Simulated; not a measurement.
# Magnetic state of MnSe from several starts

Wanted: the moments of MnSe and the energy of each order that was tried.

Main program and level: unnamed code; PBEsol with U = 4 eV on Mn d; plane-wave spin-polarised DFT, collinear, default PAW files, self-consistent single point.

The database entry behind the starting cell differs from later determinations by our own check (about 0.4 % short), so it need not match the best structure at ambient conditions.

## Step 1: Starting point

The structure is cubic, space group Fm-3m (No. 225). Conventional cell: a = 5.440 Å, b = 5.440 Å, c = 5.440 Å, α = 90.00°, β = 90.00°, γ = 90.00°. Nearest to Mn lie 6 Se at 2.72 Å. Se has 6 Mn at 2.72 Å nearest. Farther neighbours and most contacts between anions are not listed.

Structure file:

```cif
data_structure
_symmetry_space_group_name_H-M 'P 1'
_symmetry_Int_Tables_number 1
_cell_length_a 3.8467
_cell_length_b 3.8467
_cell_length_c 3.8467
_cell_angle_alpha 60.000
_cell_angle_beta 60.000
_cell_angle_gamma 60.000
_cell_volume 40.25
loop_
_atom_site_label
_atom_site_type_symbol
_atom_site_fract_x
_atom_site_fract_y
_atom_site_fract_z
_atom_site_occupancy
Mn1 Mn 0.00000 0.00000 0.00000 1
Se2 Se 0.50000 0.50000 0.50000 1
```

## Step 2: Start 1: ferro +

The density is converged from the given moments; the state reached depends on that start.

All moments start parallel, the simplest order.

The input, input.yaml:

```yaml
crystal:
  lattice:
    - [0.0, 2.72, 2.72]
    - [2.72, 0.0, 2.72]
    - [2.72, 2.72, 0.0]
  atoms:
    - { symbol: Mn, position: [0.0, 0.0, 0.0], spin: 4.5 }
    - { symbol: Se, position: [0.5, 0.5, 0.5] }
magnetization:
  spin_polarized: true
kpoints:
  mp_grid: { grid: [8, 8, 8] }
hamiltonian:
  xc: pbesol
  hubbard: { sites: [{ species: Mn, l: d, u_eff: 4.0 }] }
scf:
  occupations: { method: fermi_dirac, width: 0.1 }
checkpoint:
  write: ground.run
  compress: false
  write_wavefunctions: false
  write_every: 100000
```

Run with:

```bash
$ dft run input.yaml --threads 4 --pin off --max-ram 8192MiB --backend cpu --events-out ev --progress --plain --runs-dir out
```

Numbers of over 12 decimals in the logs are rounded to 6 here.

The log of the run:

```text
Mn: projections on atomic orbitals take those of the free atom [Ne] 3s2 3p6 3d5 4s2, of charge +0.00 (hamiltonian.pseudopotentials.projection_atoms); the dataset's partial waves leave at most 9.0e-7 of an orbital's norm unspanned inside its sphere
Se: projections on atomic orbitals take those of the free atom [Ar] 3d10 4s2 4p4, of charge +0.00 (hamiltonian.pseudopotentials.projection_atoms); the dataset's partial waves leave at most 2.3e-6 of an orbital's norm unspanned inside its sphere
Engine: dft, aarch64-unknown-linux-gnu
Pseudopotentials: kind: paw
Pseudopotential: Mn, paw, valence charge 15, recommended cutoff 420 eV (normal), Mn.paw
Pseudopotential: Se, paw, valence charge 16, recommended cutoff 420 eV (normal), Se.paw
Functional definition: PBEsol
  exchange = pbesol_x
  correlation = pbesol_c
Crystal: 2 atoms, lattice volume = 40.247 Å³
Basis set: ecut = 420 eV, 749 PW (Γ)
Bands: 22, of which v1, the nominal top of the filled ones, is band 16 counted from 1 (15 counted from 0)
Symmetry: 48 space group operations
Space group: Fm-3m (ITA 225), of the structure as read, at distance tolerance 3.4e-5 Å
Magnetic group: BNS 225.116 (UNI 1618), of the structure as read, at distance tolerance 3.4e-5 Å
k-points: 29 of 512
Non-local potential: Mn, projectors of the file, l = 0: 3, l = 1: 2, l = 2: 3, l = 3: 1
Non-local potential: Se, projectors of the file, l = 0: 2, l = 1: 2, l = 2: 3, l = 3: 1
PAW form: soft (Blöchl's): semilocal exchange-correlation on the pseudo side does not see the compensation charge
PAW frozen core: Mn, regenerated for the run's functional, and the local potential with it (the file was generated under x = pbe(κ = 0.804, μ = 0.219515), c = pbe(β = 0.066725))
PAW frozen core: Se, regenerated for the run's functional, and the local potential with it (the file was generated under x = pbe(κ = 0.804, μ = 0.219515), c = pbe(β = 0.066725))
PAW one-centre angular grid: Mn, 590 points (default); XC on 64 Gauss nodes
PAW one-centre angular grid: Se, 590 points (default); XC on 64 Gauss nodes
Initial density: superposition of atomic densities (chi_scale 0.1, normalization cell, long waves kept (reshape's long-wave potential 0.00 eV rms))
Starting moments: Σ|m| = 4.5 μB on 1 of 2 sites
Initial wavefunctions: pseudopotential atomic-orbital guess
Functional: x = pbesol(κ = 0.804, μ = 0.123457), c = pbesol(β = 0.046)
SCF iter   1: F=—  HF=-9294.112670 eV  |F-HF|=—  |Δ(HF+E_count)|=         —  Δρ=1.04e-1 (↑7.45e-2 ↓1.04e-1)  dr2=1.38e1  dr2_m=1.16e-1  M=4.136 μB ∫|m|=4.139 μB  β_m=0.30  ethr=3.10e-3  ⟨swp⟩=5.0  Hψ=5072  notcnv=0
preconditioner: auto → Kerker (q_TF=auto, 2.612 Å⁻¹)  [metal: Δε(μ)=0.012 eV  Ē_g=10.323 eV  σ=0.100 eV  W_gap=0.03  n_scr=14 (ndim 8)  ℏωp=21.1 eV  f_vac=0.000  D(μ)=2.95/eV (n_scr^D=26)]
spin=Collinear: Kerker preconditioning applied to the charge; magnetization (m = ρ↑ − ρ↓) channel mixes plain (no charge-response kernel on spin).
SCF iter   2: F=—  HF=-9292.479281 eV  |F-HF|=—  |Δ(HF+E_count)|=    1.63e0  Δρ=3.53e-2 (↑3.53e-2 ↓2.03e-2)  dr2=5.83e-1  dr2_m=1.90e-1  M=4.939 μB ∫|m|=4.945 μB  β_m=1.00  ethr=3.10e-3  ⟨swp⟩=3.0  Hψ=3209  notcnv=0  defer=1
SCF iter   3: F=—  HF=-9292.487632 eV  |F-HF|=—  |Δ(HF+E_count)|=   8.35e-3  Δρ=1.41e-2 (↑1.41e-2 ↓9.94e-3)  dr2=1.75e-1  dr2_m=8.49e-3  M=4.993 μB ∫|m|=4.999 μB  β_m=1.00  ethr=1.88e-3  ⟨swp⟩=2.2  Hψ=1985  notcnv=0  defer=1
SCF iter   4: F=—  HF=-9292.535895 eV  |F-HF|=—  |Δ(HF+E_count)|=   4.83e-2  Δρ=5.58e-3 (↑3.78e-3 ↓5.58e-3)  dr2=2.84e-2  dr2_m=1.50e-3  M=5.000 μB ∫|m|=5.004 μB  β_m=0.30  ethr=5.66e-4  ⟨swp⟩=3.0  Hψ=2796  notcnv=0  defer=1
Mixer restart at iter 4: flushing history
spin-set hold released at iteration 4 (site moments contracting): the magnetisation degrees of freedom join the quasi-Newton model from the next iteration; the mixer history was flushed
SCF iter   5: F=—  HF=-9292.580544 eV  |F-HF|=—  |Δ(HF+E_count)|=   4.46e-2  Δρ=4.49e-3 (↑2.76e-3 ↓4.49e-3)  dr2=1.87e-2  dr2_m=9.53e-4  M=5.000 μB ∫|m|=5.003 μB  β_m=0.65  ethr=9.17e-5  ⟨swp⟩=1.3  Hψ=1500  notcnv=0  defer=1
SCF iter   6: F=—  HF=-9292.621238 eV  |F-HF|=—  |Δ(HF+E_count)|=   4.07e-2  Δρ=1.24e-3 (↑1.24e-3 ↓6.54e-4)  dr2=4.06e-4  dr2_m=1.60e-4  M=5.000 μB ∫|m|=5.003 μB  β_m=0.68  ethr=6.02e-5  ⟨swp⟩=2.0  Hψ=1701  notcnv=0  defer=1
SCF iter   7: F=—  HF=-9292.621390 eV  |F-HF|=—  |Δ(HF+E_count)|=   1.51e-4  Δρ=3.06e-4 (↑3.03e-4 ↓3.06e-4)  dr2=1.16e-4  dr2_m=7.05e-6  M=5.000 μB ∫|m|=5.003 μB  β_m=0.78  ethr=1.31e-6  ⟨swp⟩=2.0  Hψ=2477  notcnv=0  defer=1
SCF iter   8: F=—  HF=-9292.621444 eV  |F-HF|=—  |Δ(HF+E_count)|=   5.46e-5  Δρ=1.15e-4 (↑8.95e-5 ↓1.15e-4)  dr2=1.42e-5  dr2_m=1.69e-7  M=5.000 μB ∫|m|=5.003 μB  β_m=0.89  ethr=3.73e-7  ⟨swp⟩=2.0  Hψ=1870  notcnv=0  defer=1
SCF iter   9: F=—  HF=-9292.621447 eV  |F-HF|=—  |Δ(HF+E_count)|=   2.49e-6  Δρ=6.60e-5 (↑6.60e-5 ↓3.02e-5)  dr2=2.14e-6  dr2_m=2.56e-7  M=5.000 μB ∫|m|=5.003 μB  β_m=0.95  ethr=4.58e-8  ⟨swp⟩=2.1  Hψ=1918  notcnv=0  defer=1
SCF iter  10: F=—  HF=-9292.621447 eV  |F-HF|=—  |Δ(HF+E_count)|=   6.51e-7  Δρ=1.36e-5 (↑1.30e-5 ↓1.36e-5)  dr2=4.06e-7  dr2_m=1.83e-9  M=5.000 μB ∫|m|=5.003 μB  β_m=0.92  ethr=6.90e-9  ⟨swp⟩=2.0  Hψ=2067  notcnv=0  defer=1
SCF iter  11: F=-9292.621447 eV  HF=-9292.621447 eV  |F-HF|=3.83e-8  |Δ(HF+E_count)|=   1.99e-8  Δρ=6.80e-6 (↑6.80e-6 ↓5.41e-6)  dr2=4.85e-8  dr2_m=6.43e-10  M=5.000 μB ∫|m|=5.003 μB  ethr=3.23e-10  ⟨swp⟩=3.5  Hψ=3216  notcnv=0
SCF 1 converged in 11 iterations: F = -9292.621447 eV  dr2 = 4.85e-8
  greatest PAW one-centre occupation: 1.003 electrons in one spin orbital (limit 2), on the Mn atom at site 0 (counted from 0), in its partial waves of l = 1
SCF converged after 11 iterations
Magnetization: 4.9999 μB (18.0000 up, 13.0000 down)
Absolute magnetization: 5.0001 μB (∫|ρ↑−ρ↓|, with the PAW one-centre terms)
Spin contamination: 0.0158 ħ² per cell (⟨S²⟩ above its minimum at these occupations)
Per-site moments (μB) at R_I (Å): [(4.557491, 1.122), (0.080386, 1.122)]
Free energy (F): -9292.621447 eV
Harris-Foulkes:  -9292.621447 eV  (|F-HF|=3.83e-8)
Internal energy: -9292.618968 eV  (E = F + TS)
E sigma→0 (E₀):  -9292.620208 eV
Entropy (-TS):   -0.002479 eV (-1.240 meV/atom)
Fermi energy:    11.213421 eV
--- Per-component energies (eV) ---
  E_band       = -660.617661
  E_kinetic    = 416.789013
  E_local      = -4405.868912  (includes V_loc(G=0)·N_el)
  E_nonlocal   = -338.665715
  E_hartree    = 2002.426391
  E_xc         = -213.393199
  E_vxc        = -239.439206  (∫ρ·V_xc dr)
  E_hubbard    = 0.546494  (on-site DFT+U / exact-exchange correction)
  E_vhub       = -9.415367  (the Hubbard potential's part of the band-sum identity)
  E_paw        = -3144.614442  (= ΣΔE_a)
  E_vpaw       = -88.873072  (= ΣTr[D̂ρ^β])
  E_aug_tail   = -0.000604  (compensation charges beyond the density's cutoff)
  E_ewald      = -3611.016093
  E_core_change = 1.178101  (= ΣΔE_core)
  E_smearing   = -0.002479  (= −TS)
  E_closure    = 0.000000  (closes the sum)
  Σ components = -9292.621447   (vs F -9292.621447, Δ=0.00e0)
Occupation matrices written to <dir>
```

The job ended after 1.7 s (4 threads of Arm Neoverse V2, shared host; peak memory 0.32 GiB).

Site moment by atom:

```
atom  site moment (μB)
 Mn1              4.56
 Se2              0.08
```

The run ends ferromagnetic, with moments up to 4.56 μB.

## Step 3: Run 2 (antiferro q=(0,1/2,1/2) +−)

Wavevectors q are in fractions of the reciprocal vectors of the first cell as typed.

Now an order with opposed moments, at the same cutoff and smearing.

To compare like with like, the orbital state of the lowest run so far is carried over.

The cell is doubled to 4 atoms to hold this order.

The input, input.yaml:

```yaml
crystal:
  lattice:
    - [0.0, 2.72, 2.72]
    - [5.44, 0.0, 5.44]
    - [5.44, 2.72, 2.72]
  atoms:
    - { symbol: Mn, position: [0.0, 0.0, 0.0], spin: 4.5 }
    - { symbol: Mn, position: [0.0, 0.5, 0.0], spin: -4.5 }
    - { symbol: Se, position: [0.5, 0.0, 0.5] }
    - { symbol: Se, position: [0.5, 0.5, 0.5] }
magnetization:
  spin_polarized: true
kpoints:
  mp_grid: { grid: [8, 4, 8] }
hamiltonian:
  xc: pbesol
  hubbard:
    occupation_matrices:
      a0_more:
        matrix:
          - [0.9923, 0.0, 0.0, 0.0, 0.0]
          - [0.0, 0.998, 0.0, 0.0, 0.0]
          - [0.0, 0.0, 0.998, 0.0, 0.0]
          - [0.0, 0.0, 0.0, 0.9923, 0.0]
          - [0.0, 0.0, 0.0, 0.0, 0.998]
      a0_less:
        matrix:
          - [0.1033, 0.0, 0.0, 0.0, 0.0]
          - [0.0, 0.0229, 0.0, 0.0, 0.0]
          - [0.0, 0.0, 0.0229, 0.0, 0.0]
          - [0.0, 0.0, 0.0, 0.1033, 0.0]
          - [0.0, 0.0, 0.0, 0.0, 0.0229]
    sites:
      - { site: 0, l: d, u_eff: 4.0, starting_ns: [{ spin: up, occupation_matrix: a0_more }, { spin: down, occupation_matrix: a0_less }] }
      - { site: 1, l: d, u_eff: 4.0, starting_ns: [{ spin: up, occupation_matrix: a0_less }, { spin: down, occupation_matrix: a0_more }] }
scf:
  occupations: { method: fermi_dirac, width: 0.1 }
  lower_state_search: "off"
checkpoint:
  write: ground.run
  compress: false
  write_wavefunctions: false
  write_every: 100000
```

The log of the run:

```text
[...]
Crystal: 4 atoms, lattice volume = 80.495 Å³
Basis set: ecut = 420 eV, 1539 PW (Γ)
Bands: 43, of which v1, the nominal top of the filled ones, is band 31 counted from 1 (30 counted from 0)
Symmetry: 16 space group operations
[...]
k-points: 39 of 256
[...]
Starting moments: Σ|m| = 9 μB on 2 of 4 sites
Starting magnetic order: antiferromagnet; a translation exchanges its spin sublattices: spin-degenerate at every k-point
[...]
SCF iter   1: F=—  HF=-18588.445170 eV  |F-HF|=—  |Δ(HF+E_count)|=         —  Δρ=9.15e-2 (↑9.15e-2 ↓9.15e-2)  dr2=2.82e1  dr2_m=2.69e-1  M=0.000 μB ∫|m|=8.066 μB  β_m=0.30  ethr=3.10e-3  ⟨swp⟩=4.9  Hψ=5557  notcnv=0  defer=19
[...]
SCF iter   2: F=—  HF=-18585.044099 eV  |F-HF|=—  |Δ(HF+E_count)|=    3.40e0  Δρ=2.89e-2 (↑2.89e-2 ↓2.89e-2)  dr2=1.05e0  dr2_m=3.99e-1  M=0.000 μB ∫|m|=9.517 μB  β_m=1.00  ethr=3.10e-3  ⟨swp⟩=3.1  Hψ=3844  notcnv=0  defer=69
[...]
spin=Collinear: Resta preconditioning applied to the charge; magnetization (m = ρ↑ − ρ↓) channel mixes plain (no charge-response kernel on spin).
SCF iter   3: F=—  HF=-18585.028122 eV  |F-HF|=—  |Δ(HF+E_count)|=   1.60e-2  Δρ=1.17e-2 (↑1.17e-2 ↓1.17e-2)  dr2=3.40e-1  dr2_m=1.24e-2  M=0.000 μB ∫|m|=9.633 μB  β_m=1.00  ethr=1.70e-3  ⟨swp⟩=2.4  Hψ=2383  notcnv=0  defer=66
[...]
SCF iter  12: F=-18585.261408 eV  HF=-18585.261408 eV  |F-HF|=1.02e-10  |Δ(HF+E_count)|=   1.96e-8  Δρ=4.46e-7 (↑4.46e-7 ↓4.46e-7)  dr2=4.16e-10  dr2_m=5.13e-11  M=0.000 μB ∫|m|=9.746 μB  ethr=1.94e-11  ⟨swp⟩=1.9  Hψ=4716  notcnv=0
SCF 1 converged in 12 iterations: F = -18585.261408 eV  dr2 = 4.16e-10
[...]
SCF converged after 12 iterations
an eigenvalue changed by more than its tolerance at an iteration that met the thresholds in force, so the SCF went on 1 time: the last check found none over its tolerance
Magnetization: 0.0000 μB (31.0000 up, 31.0000 down)
Absolute magnetization: 9.7461 μB (∫|ρ↑−ρ↓|, with the PAW one-centre terms)
[...]
Per-site moments (μB) at R_I (Å): [(4.530642, 1.122000), (-4.530642, 1.122), (-0.024665, 1.122), (0.024665, 1.122000)]
Free energy (F): -18585.261408 eV
[...]
Internal energy: -18585.257917 eV  (E = F + TS)
E sigma→0 (E₀):  -18585.259663 eV
Entropy (-TS):   -0.003491 eV (-0.873 meV/atom)
Fermi energy:    11.156903 eV
[...]
--- Specified on-site occupations, and those of the state reported ---
  electrons in the specified blocks: 10.5078 specified, 10.5239 found
  site 0 (l=d) ↓: largest change of an orbital's occupation 0.0038; electrons 0.2753 specified, 0.2851 found; spectral distance 0.0052
  site 1 (l=d) ↑: largest change of an orbital's occupation 0.0038; electrons 0.2753 specified, 0.2851 found; spectral distance 0.0052
[...]
Occupation matrices written to <dir>
```

Wall time 4.2 s (4 threads); peak memory 0.55 GiB; 14 s of CPU time.

Site moment by atom:

```
atom  site moment (μB)
 Mn1              4.53
 Mn2             -4.53
 Se3             -0.02
 Se4              0.02
```

The run ends antiferromagnetic, with moments up to 4.53 μB, 4.63 meV an atom below the first run in free energy.

## Step 4: Order 3, typed as antiferro q=(0,0,1/2) +−

The density is converged from the given moments; the state reached depends on that start.

The shells start from the occupation matrices of the lowest run so far, in the hope that the orders share one orbital state.

The cell is doubled to 4 atoms to hold this order.

This run holds the same structure in another cell (b 7.693 → 3.847 Å, c 6.663 → 7.693 Å, α 30.0 → 60.0°, β 54.7 → 60.0°).

The input, input.yaml:

```yaml
crystal:
  lattice:
    - [0.0, 2.72, 2.72]
    - [2.72, 0.0, 2.72]
    - [5.44, 5.44, 0.0]
  atoms:
    - { symbol: Mn, position: [0.0, 0.0, 0.0], spin: 4.5 }
    - { symbol: Mn, position: [0.0, 0.0, 0.5], spin: -4.5 }
    - { symbol: Se, position: [0.5, 0.5, 0.25] }
    - { symbol: Se, position: [0.5, 0.5, 0.75] }
magnetization:
  spin_polarized: true
kpoints:
  mp_grid: { grid: [8, 8, 4] }
hamiltonian:
  xc: pbesol
  hubbard:
    occupation_matrices:
      a0_more:
        matrix:
          - [0.9919, 0.0, 0.0, 0.0001, 0.0]
          - [0.0, 0.9975, 0.0, 0.0, 0.0]
          - [0.0, 0.0, 0.998, 0.0, 0.0]
          - [0.0001, 0.0, 0.0, 0.9918, 0.0]
          - [0.0, 0.0, 0.0, 0.0, 0.9975]
      a0_less:
        matrix:
          - [0.1063, 0.0, 0.0, 0.0014, 0.0]
          - [0.0, 0.0253, 0.0, 0.0, 0.0]
          - [0.0, 0.0, 0.0237, 0.0, 0.0]
          - [0.0014, 0.0, 0.0, 0.1046, 0.0]
          - [0.0, 0.0, 0.0, 0.0, 0.0253]
    sites:
      - { site: 0, l: d, u_eff: 4.0, starting_ns: [{ spin: up, occupation_matrix: a0_more }, { spin: down, occupation_matrix: a0_less }] }
      - { site: 1, l: d, u_eff: 4.0, starting_ns: [{ spin: up, occupation_matrix: a0_less }, { spin: down, occupation_matrix: a0_more }] }
scf:
  occupations: { method: fermi_dirac, width: 0.1 }
  lower_state_search: "off"
checkpoint:
  write: ground.run
  compress: false
  write_wavefunctions: false
  write_every: 100000
```

The log of the run:

```text
[...]
Free energy (F): -18585.317991 eV
[...]
Internal energy: -18585.317936 eV  (E = F + TS)
E sigma→0 (E₀):  -18585.317963 eV
Entropy (-TS):   -0.000054 eV (-0.014 meV/atom)
Fermi energy:    11.140862 eV
[...]
--- Specified on-site occupations, and those of the state reported ---
  electrons in the specified blocks: 10.5238 specified, 10.5851 found
[...]
Occupation matrices written to <dir>
[key lines of the parts left out:]
SCF converged after 11 iterations
Magnetization: 0.0000 μB (31.0000 up, 31.0000 down)
```

Run time: 9.2 s. Hardware: 4 threads; peak memory 0.91 GiB; 34 s of CPU time.

Site moment by atom:

```
atom  site moment (μB)
 Mn1              4.46
 Mn2             -4.46
 Se3              0.00
 Se4              0.00
```

The run ends antiferromagnetic, with moments up to 4.46 μB, 18.8 meV an atom below the first run in free energy.

[end of part 1 of 2]

[Logs and program files are shortened in this print: banners, set-up blocks, solver, clock and traceback lines can be left out without a mark of their own.]

[Logs are printed without paths, hosts, clocks, repeated set-up lines and the standing remarks that a program may print on its own settings, such as how far it seeks lower states.]

[Hosts, paths, dates, database ids (printed as entryN), source tags and the programs' standing remarks are cut or masked in the printed files.]

[Where a cell is said to come from a database of computed structures, the database is the Materials Project.]
